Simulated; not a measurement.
# Si_N in AlN (F-43m), charge 0, part 2 of 2

Wanted: the geometry of Si_N at charge 0 in AlN (F-43m), and the states that it brings. We take a cell of 54 host atoms with 1 N taken out and 1 Si put in.

Plane-wave PAW DFT, r2SCAN; relaxation and single points of a defect supercell.

So far: The structure; Relaxing the atoms, r2SCAN.

## 3. Single point on the relaxed structure

Level of this step: plane-wave PAW DFT, r2SCAN; single point of a neutral defect supercell on the structure relaxed with r2SCAN; PAW set soft_1.

The relaxed structure is kept and the sampling changed to a 2×2×2 shifted mesh. This run also reports how far each state near the gap is spread, and the spin density at the nuclei.

The sampling is now a 2×2×2 shifted mesh.

The input, q0_M1.point/input.yaml:

```yaml
crystal:
  checkpoint: "../q0_M1.relax.run"
  host: checkpoint
basis:
  ecutwfc: 500
  xc_grid: 2
hamiltonian:
  xc: r2scan
  pseudopotentials: { kind: paw, paw: { folder: soft_1 } }
kpoints:
  mp_grid: { grid: [2, 2, 2], shift: [0.5, 0.5, 0.5] }
magnetization:
  spin_polarized: true
  initial_magnetization: 1
  spin_locking: { lock_magnetization: hard }
scf:
  occupations: { method: fermi_dirac, width: 0.01 }
  max_iter: 80
output:
  forces: true
  eigenvalues: true
  charged_corrections:
    epsilon: 4.64
    static_epsilon: 8.51
    defect_position: [0.416667, 0.416667, 0.416667]
  eigenstates: { localisation: true }
  populations: true
  efg: {}
checkpoint:
  read: "../q0_M1.relax.run"
  write: "../q0_M1.point.run"
  compress: false
  write_wavefunctions: false
  write_every: 100000
```

The run is started by

```bash
dft run input.yaml --threads 4 --pin off --max-ram 7536MiB --backend cpu --events-out ev --progress --plain --runs-dir out
```

Numbers of over 12 decimals in the logs are rounded to 6 here.

What it wrote:

```text
[...]
crystal.checkpoint: the structure is that of <dir>, a `relax` run, at its step 10: its result, under r2scan at a charge of 0 e; 54 atoms read, 0 with a starting moment; crystal.structure_sha256 for this input is
[...]
Crystal: 54 atoms, lattice volume = 563.102 Å³
Basis set: ecut = 500 eV, 14331 PW (Γ), exchange–correlation on 144×144×144 points (8 copies of the dense FFT grid, shifted against one another)
Bands: 162, of which v1, the nominal top of the filled ones, is band 108 counted from 1 (107 counted from 0)
Symmetry: 1 space group operations
[...]
k-points: 4 of 8 (time reversal used)
[...]
Stability of the state it starts from, as read at its close in the collinear treatment: not read, because the mixer in use, unlike msr1, does not test its closes by its own steps (another_mixer); its run was given moments
Starting moments: Σ|m| = 1 μB on 54 of 54 sites; this step starts from the density that it was given
[...]
SCF iter  14: F=-25312.201638 eV  HF=-25312.201638 eV  |F-HF|=3.64e-11  |Δ(HF+E_count)|=   7.95e-9  Δρ=6.57e-7 (↑5.58e-7 ↓6.57e-7)  dr2=6.91e-9  dr2_τ=4.82e-11  dr2_m=1.89e-10  M=1.000 μB ∫|m|=1.174 μB  ethr=9.29e-12  ⟨swp⟩=4.0  Hψ=3172  notcnv=0
SCF 1 converged in 14 iterations: F = -25312.201638 eV  dr2 = 6.91e-9
[...]
this state was not tested for a lower state beside it, because the mixer in use, unlike msr1, does not test its closes by its own steps (another_mixer; see scf.mixing.algorithm and scf.lower_state_search)
SCF converged after 14 iterations
Magnetization: 1.0000 μB (108.0000 up, 107.0000 down)
Absolute magnetization: 1.1797 μB (∫|ρ↑−ρ↓|, with the PAW one-centre terms)
[...]
Per-site moments (μB) at R_I (Å): [(-9.946066121754721e-6, 0.779697), (-0.000194244, 0.777197), (0.00189613, 0.759798), [... 51 left out ...]
Free energy (F): -25312.201638 eV
[...]
Internal energy: -25312.201637 eV  (E = F + TS)
E sigma→0 (E₀):  -25312.201637 eV
Entropy (-TS):   -0.000001 eV (-0.000 meV/atom)
Fermi energy:    9.141044 (↑ 9.934525, ↓ 9.141044) eV
[...]
--- Forces (eV/Å), atoms counted from 1 ---
  atom   1  Al     0.04736418     0.03881224     0.03981529
  atom   2  N     -0.04818587    -0.00440529    -0.01405077
  [... 9 atoms left out ...]
  atom  12  N     -0.09404711    -0.02857481     0.01553422
  [... 3 atoms left out ...]
  atom  16  N     -0.09462207     0.00014459    -0.05874396
  [... 10 atoms left out ...]
  atom  27  Al     0.09952105    -0.06453763    -0.11504053
  atom  28  Si    -0.16055923     0.07540040     0.11760159
  atom  29  Al     0.10371841     0.05520150    -0.12411497
  atom  30  N     -0.08951343    -0.12006442    -0.01157234
  [... 2 atoms left out ...]
  atom  33  Al     0.09955401    -0.06866141     0.07750201
  [... 6 atoms left out ...]
  atom  40  N     -0.03664345    -0.02993435    -0.07327179
  [... 3 atoms left out ...]
  atom  44  N     -0.03580933    -0.05766102    -0.03580110
  atom  45  Al     0.11001562    -0.01707634     0.02237292
  [... 9 atoms left out ...]
  max |Σ_I F_I| component: 8.91e-3 eV/Å
--- PAW observables at the nuclei: V_zz in 10²¹ V/m², potentials from the cell's mean, atoms counted from 1 ---
  [... 22 lines on atoms farther from the defect left out ...]
  atom  12  N  V_zz =    +0.902402   η = 0.4543   by run symmetry: allowed
            electrostatic potential = -516.684053 V   contact ρ = 1411.287707 e/Å³   contact ρ_s (e/Å³): all electrons +0.283064, valence +0.353976
  [... 6 lines on atoms farther from the defect left out ...]
  atom  16  N  V_zz =    -1.174905   η = 0.9805   by run symmetry: allowed
[...]
atom  27  Al V_zz =    -0.562718   η = 0.4259   by run symmetry: allowed
[...]
atom  28  Si V_zz =   +11.940105   η = 0.0560   by run symmetry: allowed
[...]
atom  29  Al V_zz =    -1.085133   η = 0.6363   by run symmetry: allowed
[...]
atom  30  N  V_zz =    -1.626530   η = 0.6638   by run symmetry: allowed
[...]
atom  33  Al V_zz =    +0.753748   η = 0.3078   by run symmetry: allowed
[...]
atom  40  N  V_zz =    +1.038950   η = 0.9799   by run symmetry: allowed
[...]
atom  44  N  V_zz =    +0.849650   η = 0.4473   by run symmetry: allowed
[...]
atom  45  Al V_zz =    +1.897291   η = 0.5550   by run symmetry: allowed
[...]
--- Band table (eV; the first three rows and the last of 8) ---
[...]
[... further k-points left out ...]
--- Löwdin populations: 54 sites ---
  site symbol       q [e]    m [muB]
     0     Al      1.8844    -0.0001
     1      N      6.0426    -0.0002
  [... 9 atoms left out ...]
    11      N      6.0309     0.0669
  [... 3 atoms left out ...]
    15      N      6.0388     0.0464
  [... 10 atoms left out ...]
    26     Al      2.0700    -0.0033
    27     Si      4.5106     0.5438
    28     Al      2.0490     0.0469
    29      N      6.0518     0.0212
  [... 2 atoms left out ...]
    32     Al      2.0665     0.0092
  [... 6 atoms left out ...]
    39      N      6.0416     0.0471
  [... 3 atoms left out ...]
    43      N      6.0334     0.0640
    44     Al      2.0286     0.0897
  [... 9 atoms left out ...]
  spilling = 0.008172 (of n_electrons = 215.000000)
```

The job ended after 2.3 min (4 threads of Arm Neoverse V1, shared host; peak memory 2.9 GiB).

Under r2SCAN at a 2×2×2 shifted mesh the largest force component on this structure is 0.16 eV/Å, so it isn't at rest in these settings.

From eigenstates.tsv, first k-point; energies on the run's zero. The participation number counts the atoms that a state is spread over, of 54; bands count from 0.

| spin | band | energy (eV) | occupation | participation | largest share on | share |
| --- | --- | --- | --- | --- | --- | --- |
| down | 101 | 6.473 | 1.00 | 26.7 | N54 | 0.08 |
| down | 102 | 6.487 | 1.00 | 26.9 | N54 | 0.08 |
| down | 103 | 6.675 | 1.00 | 22.5 | N36 | 0.09 |
| down | 104 | 6.678 | 1.00 | 22.8 | N52 | 0.09 |
| down | 105 | 8.765 | 1.00 | 5.6 | Si28 | 0.37 |
| down | 106 | 9.029 | 1.00 | 5.7 | Si28 | 0.37 |
| down | 107 | 9.771 | 0.00 | 5.5 | Si28 | 0.38 |
| down | 108 | 11.536 | 0.00 | 41.0 | Al27 | 0.06 |
| down | 109 | 11.760 | 0.00 | 43.7 | Al19 | 0.05 |
| down | 110 | 11.809 | 0.00 | 43.5 | Al45 | 0.05 |
| down | 111 | 12.186 | 0.00 | 40.2 | Al27 | 0.07 |
| up | 102 | 6.466 | 1.00 | 28.4 | N54 | 0.07 |
| up | 103 | 6.667 | 1.00 | 21.8 | N36 | 0.10 |
| up | 104 | 6.670 | 1.00 | 22.7 | N52 | 0.09 |
| up | 105 | 8.445 | 1.00 | 6.2 | Si28 | 0.36 |
| up | 106 | 8.647 | 1.00 | 5.9 | Si28 | 0.37 |
| up | 107 | 8.860 | 1.00 | 5.8 | Si28 | 0.36 |
| up | 108 | 11.528 | 0.00 | 41.1 | Al27 | 0.06 |
| up | 109 | 11.751 | 0.00 | 44.2 | Al33 | 0.05 |
| up | 110 | 11.760 | 0.00 | 44.8 | Al45 | 0.05 |
| up | 111 | 12.178 | 0.00 | 40.2 | Al27 | 0.07 |
| up | 112 | 12.502 | 0.00 | 39.1 | Al45 | 0.06 |

Under r2SCAN at the first k-point of a 2×2×2 shifted mesh, the highest filled state is spin down, spread over 6 of 54 atoms, and the lowest empty one, 0.74 eV above it, is spin down, spread over 5 of 54 atoms.

Löwdin populations of the atoms near the centre, and their excess over far atoms of the same element, which can also hold differences between inequivalent host sites (the log counts sites from 0):

| atom | distance from the centre (Å) | electrons | excess |
| --- | --- | --- | --- |
| Si28 | 0.08 | 4.511 | - |
| Al45 | 2.16 | 2.029 | 0.137 |
| Al29 | 2.18 | 2.049 | 0.158 |
| Al33 | 2.21 | 2.067 | 0.175 |
| Al27 | 2.22 | 2.070 | 0.179 |
| N44 | 3.12 | 6.033 | -0.012 |
| N12 | 3.13 | 6.031 | -0.015 |
| N40 | 3.13 | 6.042 | -0.004 |

The largest moments in the atoms' spheres: Si28 0.18, N12 0.05, N44 0.05, N40 0.04, N16 0.04, Al45 0.02 μB.

Isotropic hyperfine couplings from the contact spin densities (Fermi contact term with core polarisation, no dipolar part), the largest:

| atom | isotope | distance from the centre (Å) | contact spin density (e/Å³) | A (MHz) |
| --- | --- | --- | --- | --- |
| Al45 | 27Al | 2.16 | 0.648 | 112.0 |
| Al29 | 27Al | 2.18 | 0.336 | 58.0 |
| Si28 | 29Si | 0.08 | 0.227 | -29.8 |
| Al7 | 27Al | 4.76 | 0.118 | 20.4 |
| N12 | 14N | 3.13 | 0.283 | 13.6 |
| N44 | 14N | 3.12 | 0.273 | 13.1 |
| Al27 | 27Al | 2.22 | -0.0683 | -11.8 |
| Al3 | 27Al | 4.75 | 0.0513 | 8.9 |
| N40 | 14N | 3.13 | 0.163 | 7.8 |
| N16 | 14N | 3.16 | 0.158 | 7.6 |

From the caveats of place-levels on the r2SCAN run of this state at a 2×2×2 shifted mesh, each cut to its opening words:

- charge 0 (1 μB): its alignment with the host at atomic sites is doubtful: the mean over the far sites moves by +0.1573 eV from their farther parts to their nearer, more than [...]
- charge 0 (1 μB): flagged: stability check not made

## 4. What came out

```json
{
  "charge": "0",
  "total moment": "1.00 μB, locked in the input",
  "energy gained in the first finished relaxation of this state as set up": "7.98 eV, from the randomly displaced start",
  "largest displacement from the ideal sites": "0.32 Å",
  "neighbours of Si28": "Al 2.17, Al 2.18, Al 2.19, Al 2.23, N 3.09, N 3.09, N 3.11, N 3.14 Å",
  "move of Si28 off its site": "0.08 Å",
  "highest filled state at the first k-point": "spin down, spread over 6 of 54 atoms",
  "lowest empty state at the first k-point": "0.74 eV above it, spin down, spread over 5 of 54 atoms"
}
```

At charge 0 the cell relaxes by 7.98 eV from its start (a figure that depends in part on that start) in its first finished relaxation; after the last one (r2SCAN) atoms stand up to 0.32 Å from the ideal sites; at the first k-point the highest filled state is spread over 6 of 54 atoms and the lowest empty one lies 0.74 eV above it. place-levels (r2SCAN) holds charge 0 at 1 μB, and puts (+1/0) at 1.81 eV and (0/−1) at 2.69 eV above the valence top, with a gap of 3.92 eV. The energy fell by 7.984 eV from the randomly displaced start; against the sites as typed, Al27 ends farthest off, by 0.32 Å, once the mean shift is taken out. Keep in mind: r2SCAN makes the gap too small and tends to spread out bound carriers; force components of up to 0.16 eV/Å remain in a run at the final settings.

[Logs are printed without paths, hosts, clocks, repeated set-up lines and the standing remarks that a program may print on its own settings, such as how far it seeks lower states.]

[Hosts, paths, dates, database ids (printed as entryN), source tags and the programs' standing remarks are cut or masked in the printed files.]

[A defect's name tells the site on which it was built; relaxed atoms can leave that site.]

[For some hosts the program warned that the k-mesh of the response run may be too coarse for force constants and the static dielectric constant; such warnings are not shown here.]
